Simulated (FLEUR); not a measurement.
**Fixed-spin-moment curve of Ni3Pt with FLEUR**

Wanted: E(M) for Ni3Pt, with its minima.

Main program and level: FLEUR MaX-R8.1; PBE; all-electron FLAPW, Dirac cores, scalar-relativistic bands.

Most raw output is cut from this account.

## 1. Starting point

It takes space group Pm-3m (No. 221, cubic). Conventional cell: a = 3.625 Å, b = 3.625 Å, c = 3.625 Å, α = 90.00°, β = 90.00°, γ = 90.00°. Ni has 8 Ni at 2.56 Å and 4 Pt at 2.56 Å nearest. Pt has 12 Ni at 2.56 Å nearest. Farther neighbours are not listed.

Structure file:

```xyz
4
Lattice="3.6246 0.0000 0.0000 0.0000 3.6246 0.0000 0.0000 0.0000 3.6246" Properties=species:S:1:pos:R:3 pbc="T T T"
Ni    1.8123    0.0000    1.8123
Ni    0.0000    1.8123    1.8123
Ni    1.8123    1.8123    0.0000
Pt    0.0000    0.0000    0.0000
```

The cell comes from a database of computed structures and need not be the stable phase.

## 2. Unconstrained state

The free run tells which range of moments is worth scanning.

inpgen writes inp.xml from crystal.txt; cutoffs, mixing, functional, smearing and local orbitals are then set in the file. The k list default-1 (kpts.xml, not shown) is a Γ-centred 8×8×8 mesh; where the ranks do not divide the number of points, some are split in two of half the weight.

Input file inp.xml:

```
<?xml version="1.0" encoding="UTF-8" standalone="no"?>
<fleurInput fleurInputVersion="0.39">
   <comment>
      Ni3Pt
   </comment>
   <calculationSetup>
      <cutoffs Kmax="3.6" Gmax="10.8" GmaxXC="10.8" numbands="0"/>
      <scfLoop itmax="90" minDistance="0.00002" maxIterBroyd="15" imix="Anderson" alpha="0.05" precondParam="0.0" spinf="2.0" sdNocoIR="T"/>
      <coreElectrons ctail="T" frcor="F" kcrel="0" coretail_lmax="0"/>
      <xcFunctional name="pbe" relativisticCorrections="F"/>
      <magnetism jspins="2"/>
      <soc l_soc="F" theta="0.0" phi="0.0" spav="F"/>
      <expertModes spex="0" secvar="F"/>
      <geometryOptimization l_f="F" forcealpha="1.0" forcemix="BFGS" epsdisp="0.00001" epsforce="0.00001"/>
      <ldaU l_linMix="F" mixParam="0.05" spinf="1.0"/>
   </calculationSetup>
   <cell>
      <bzIntegration valenceElectrons="70.0" mode="hist" fermiSmearingEnergy="0.00183747">
         <kPointListSelection listName="default-1"/>
         <xi:include xmlns:xi="http://www.w3.org/2001/XInclude" href="kpts.xml"> </xi:include>
      </bzIntegration>
      <xi:include xmlns:xi="http://www.w3.org/2001/XInclude" href="sym.xml"> </xi:include>
      <bulkLattice scale="1.0">
         <bravaisMatrix>
            <row-1>    6.8494385534205611     0.0000000000000000     0.0000000000000000</row-1>
            <row-2>    0.0000000000000000     6.8494385534205611     0.0000000000000000</row-2>
            <row-3>    0.0000000000000000     0.0000000000000000     6.8494385534205611</row-3>
         </bravaisMatrix>
      </bulkLattice>
   </cell>
   <atomSpecies>
      <species name="Nickel (Ni1.000" element="Ni" atomicNumber="28">
         <mtSphere radius="2.36" gridPoints="781" logIncrement="0.016"/>
         <atomicCutoffs lmax="8" lnonsphr="6"/>
         <electronConfig flipSpins="F">
            <coreConfig>(1s1/2) (2s1/2) (2p1/2) (2p3/2)</coreConfig>
            <valenceConfig>(3s1/2) (3p1/2) (3p3/2) (4s1/2) (3d3/2) (3d5/2)</valenceConfig>
            <stateOccupation state="(3d3/2)" spinUp="1.6" spinDown="1.6"/>
            <stateOccupation state="(3d5/2)" spinUp="2.9" spinDown="1.9"/>
         </electronConfig>
         <energyParameters s="4" p="4" d="3" f="4"/>
         <lo type="SCLO" l="0" n="3" eDeriv="0"/>
         <lo type="SCLO" l="1" n="3" eDeriv="0"/>
      </species>
      <species name="Platinum (Pt)" element="Pt" atomicNumber="78">
         <mtSphere radius="2.36" gridPoints="781" logIncrement="0.017"/>
         <atomicCutoffs lmax="8" lnonsphr="6"/>
         <electronConfig flipSpins="F">
            <coreConfig>(1s1/2) (2s1/2) (2p1/2) (2p3/2) (3s1/2) (3p1/2) (3p3/2) (4s1/2) (3d3/2) (3d5/2) (4p1/2) (4p3/2) (5s1/2) (4d3/2) (4d5/2) (4f5/2) (4f7/2)</coreConfig>
            <valenceConfig>(5p1/2) (5p3/2) (6s1/2) (5d3/2) (5d5/2)</valenceConfig>
            <stateOccupation state="(6s1/2)" spinUp="0.500000" spinDown="0.500000"/>
            <stateOccupation state="(5d3/2)" spinUp="1.800000" spinDown="1.800000"/>
            <stateOccupation state="(5d5/2)" spinUp="2.700000" spinDown="2.700000"/>
         </electronConfig>
         <energyParameters s="6" p="6" d="5" f="5"/>
         <lo type="SCLO" l="1" n="5" eDeriv="0"/>
      </species>
   </atomSpecies>
   <atomGroups>
      <atomGroup species="Nickel (Ni1.000">
         <relPos label="                   1">1.000/2.000 .0000000000 1.000/2.000</relPos>
         <relPos label="                   2">.0000000000 1.000/2.000 1.000/2.000</relPos>
         <relPos label="                   3">1.000/2.000 1.000/2.000 .0000000000</relPos>
         <force calculate="T" relaxXYZ="TTT"/>
      </atomGroup>
      <atomGroup species="Platinum (Pt)">
         <relPos label="                   4">.0000000000 .0000000000 .0000000000</relPos>
         <force calculate="T" relaxXYZ="TTT"/>
      </atomGroup>
   </atomGroups>
   <output dos="F" band="F" slice="F">
      <bandDOS minEnergy="-.5*Htr" maxEnergy="0.5*Htr" sigma="0.015" storeEVData="T"/>
      <plotting iplot="0" polar="F">
         <plot TwoD="T" vec1="  1.0  0.0  0.0" vec2="  0.0  1.0  0.0" vec3="  0.0  0.0  1.0" zero="  0.0  0.0  0.0" file="plot"/>
      </plotting>
      <moessbauerParams electricFieldGradient="F" isomerShift="F" coreHyperfine="F" valenceHyperfine="F"/>
   </output>
</fleurInput>
```

Input file crystal.txt:

```
Ni3Pt
&input film=F cartesian=F /
3.62456679000  0.00000000000  0.00000000000
0.00000000000  3.62456679000  0.00000000000
0.00000000000  0.00000000000  3.62456679000
1.8897261246
1.0 1.0 1.0

4
28 0.50000000000  0.00000000000  0.50000000000 : 1.000
28 0.00000000000  0.50000000000  0.50000000000 : 1.000
28 0.50000000000  0.50000000000  0.00000000000 : 1.000
78 0.00000000000  0.00000000000  0.00000000000

&kpt div1=8 div2=8 div3=8 gamma=T /
```

The run is started by

```console
OMP_NUM_THREADS=1 inpgen -f crystal.txt > inpgen.log  # inp.xml is then edited as shown
OMP_NUM_THREADS=1 mpirun -n 4 fleur_MPI > fleur.log
```

Elapsed: 26 s, on 4 MPI ranks of Intel Xeon 6975P-C (Granite Rapids), shared host; peak memory 0.25 GiB.

Spin moment in the muffin-tin sphere by atom:

```
atom  spin moment in the muffin-tin sphere (μB)
 Ni1                                      0.685
 Ni2                                      0.685
 Ni3                                      0.685
 Pt4                                      0.346
```

This step gave:

| Item | Value |
| --- | --- |
| free energy | -626113.1164 eV |
| program's band gap on this mesh (in a metal only a level spacing) | 0.002704 eV |
| magnetization | 2.314 μB |
| final state | ferromagnetic |

After 26 cycles the largest moment stands at 0.685 μB.

## 3. No spin polarisation

inp.xml, as its differences from that of step 2:

```diff
@@ -10,3 +10,3 @@
       <xcFunctional name="pbe" relativisticCorrections="F"/>
-      <magnetism jspins="2"/>
+      <magnetism jspins="1"/>
       <soc l_soc="F" theta="0.0" phi="0.0" spav="F"/>
@@ -31,3 +31,3 @@
    <atomSpecies>
-      <species name="Nickel (Ni1.000" element="Ni" atomicNumber="28">
+      <species name="Nickel (Ni)" element="Ni" atomicNumber="28">
          <mtSphere radius="2.36" gridPoints="781" logIncrement="0.016"/>
@@ -37,4 +37,4 @@
             <valenceConfig>(3s1/2) (3p1/2) (3p3/2) (4s1/2) (3d3/2) (3d5/2)</valenceConfig>
-            <stateOccupation state="(3d3/2)" spinUp="1.6" spinDown="1.6"/>
-            <stateOccupation state="(3d5/2)" spinUp="2.9" spinDown="1.9"/>
+            <stateOccupation state="(3d3/2)" spinUp="1.600000" spinDown="1.600000"/>
+            <stateOccupation state="(3d5/2)" spinUp="2.400000" spinDown="2.400000"/>
          </electronConfig>
@@ -59,3 +59,3 @@
    <atomGroups>
-      <atomGroup species="Nickel (Ni1.000">
+      <atomGroup species="Nickel (Ni)">
          <relPos label="                   1">1.000/2.000 .0000000000 1.000/2.000</relPos>
```

Input file crystal.txt:

```
Ni3Pt
&input film=F cartesian=F /
3.62456679000  0.00000000000  0.00000000000
0.00000000000  3.62456679000  0.00000000000
0.00000000000  0.00000000000  3.62456679000
1.8897261246
1.0 1.0 1.0

4
28 0.50000000000  0.00000000000  0.50000000000
28 0.00000000000  0.50000000000  0.50000000000
28 0.50000000000  0.50000000000  0.00000000000
78 0.00000000000  0.00000000000  0.00000000000

&kpt div1=8 div2=8 div3=8 gamma=T /
```

Elapsed: 16 s, on 4 MPI ranks; peak memory 0.21 GiB.

Read from the output:

| Property | Result |
| --- | --- |
| free energy | -626112.9982 eV |
| program's band gap on this mesh (in a metal only a level spacing) | 5.22e-4 eV |
| final state | non-magnetic (no spin polarisation) |

Its energy lies +118.1 meV a cell from the free run's.

## 4. Moment fixed at 2.057 μB

Two Fermi energies hold the total moment; the run starts from the free run's density.

inp.xml, as its differences from that of step 3:

```diff
@@ -10,3 +10,3 @@
       <xcFunctional name="pbe" relativisticCorrections="F"/>
-      <magnetism jspins="1"/>
+      <magnetism jspins="2" fixed_moment="2.057"/>
       <soc l_soc="F" theta="0.0" phi="0.0" spav="F"/>
@@ -31,3 +31,3 @@
    <atomSpecies>
-      <species name="Nickel (Ni)" element="Ni" atomicNumber="28">
+      <species name="Nickel (Ni1.000" element="Ni" atomicNumber="28">
          <mtSphere radius="2.36" gridPoints="781" logIncrement="0.016"/>
@@ -37,4 +37,4 @@
             <valenceConfig>(3s1/2) (3p1/2) (3p3/2) (4s1/2) (3d3/2) (3d5/2)</valenceConfig>
-            <stateOccupation state="(3d3/2)" spinUp="1.600000" spinDown="1.600000"/>
-            <stateOccupation state="(3d5/2)" spinUp="2.400000" spinDown="2.400000"/>
+            <stateOccupation state="(3d3/2)" spinUp="1.6" spinDown="1.6"/>
+            <stateOccupation state="(3d5/2)" spinUp="2.9" spinDown="1.9"/>
          </electronConfig>
@@ -59,3 +59,3 @@
    <atomGroups>
-      <atomGroup species="Nickel (Ni)">
+      <atomGroup species="Nickel (Ni1.000">
          <relPos label="                   1">1.000/2.000 .0000000000 1.000/2.000</relPos>
```

The run is started by

```console
OMP_NUM_THREADS=1 mpirun -n 4 fleur_MPI > fleur.log
```

The job ended after 20 s (4 MPI ranks; peak memory 0.25 GiB; 81 s of CPU time).

Read from the output:

* magnetization: 2.057 μB

Its energy lies +7.9 meV a cell from the free run's.

## 5. Moment fixed at 2.743 μB

inp.xml, as its differences from that of step 4:

```diff
@@ -10,3 +10,3 @@
       <xcFunctional name="pbe" relativisticCorrections="F"/>
-      <magnetism jspins="2" fixed_moment="2.057"/>
+      <magnetism jspins="2" fixed_moment="2.743"/>
       <soc l_soc="F" theta="0.0" phi="0.0" spav="F"/>
```

Elapsed: 24 s, on 4 MPI ranks; peak memory 0.25 GiB; 94 s of CPU time.

Numbers from this step:

| Property | Result |
| --- | --- |
| magnetization | 2.743 μB |

Its energy lies +15.9 meV a cell from the free run's.

## 6. Moment fixed at 1.371 μB

inp.xml, as its differences from that of step 5:

```diff
@@ -10,3 +10,3 @@
       <xcFunctional name="pbe" relativisticCorrections="F"/>
-      <magnetism jspins="2" fixed_moment="2.743"/>
+      <magnetism jspins="2" fixed_moment="1.371"/>
       <soc l_soc="F" theta="0.0" phi="0.0" spav="F"/>
```

Elapsed: 22 s, on 4 MPI ranks; peak memory 0.25 GiB; 87 s of CPU time.

This step gave:

```
magnetization : 1.371 μB
```

Its energy lies +56.6 meV a cell from the free run's.

## 7. All moments

The other moments were run in the same way.

The energy over the lowest by total spin moment:

```
total spin moment (μB a cell)  energy over the lowest (meV a cell)
                         0.00                                  118
                         0.69                                  101
                         1.37                                 56.6
                         2.06                                 7.92
                         2.31                                    0
                         2.74                                 15.9
                         3.43                                  149
                         4.11                                  524
```

Moment, largest sphere moment against total spin moment:

```
total spin moment (μB a cell)  moment, largest sphere moment (μB)
                         0.00                                   0
                         0.69                               0.215
                         1.37                               0.422
                         2.06                               0.614
                         2.31                               0.685
                         2.74                               0.807
                         3.43                               0.990
                         4.11                                1.15
```

## 8. Outcome

```json
{
  "moment of the free run": "2.31 μB a cell",
  "moment of the lowest point": "2.31 μB a cell",
  "energy of the spinless run": "118 meV a cell over the lowest"
}
```

What this shows: The lowest point lies 118 meV a cell under the spinless run, in free energy at a smearing of 0.05 eV. The point at zero is the spinless run. Opposed orders, which also have no total moment, were not run.

[Logs and program files are shortened in this print: banners, set-up blocks, solver, clock and traceback lines can be left out without a mark of their own.]

[Logs are printed without paths, hosts, clocks, repeated set-up lines and the standing remarks that a program may print on its own settings, such as how far it seeks lower states.]

[Hosts, paths, dates, database ids (printed as entryN), source tags and the programs' standing remarks are cut or masked in the printed files.]

[Where a cell is said to come from a database of computed structures, the database is the Materials Project.]
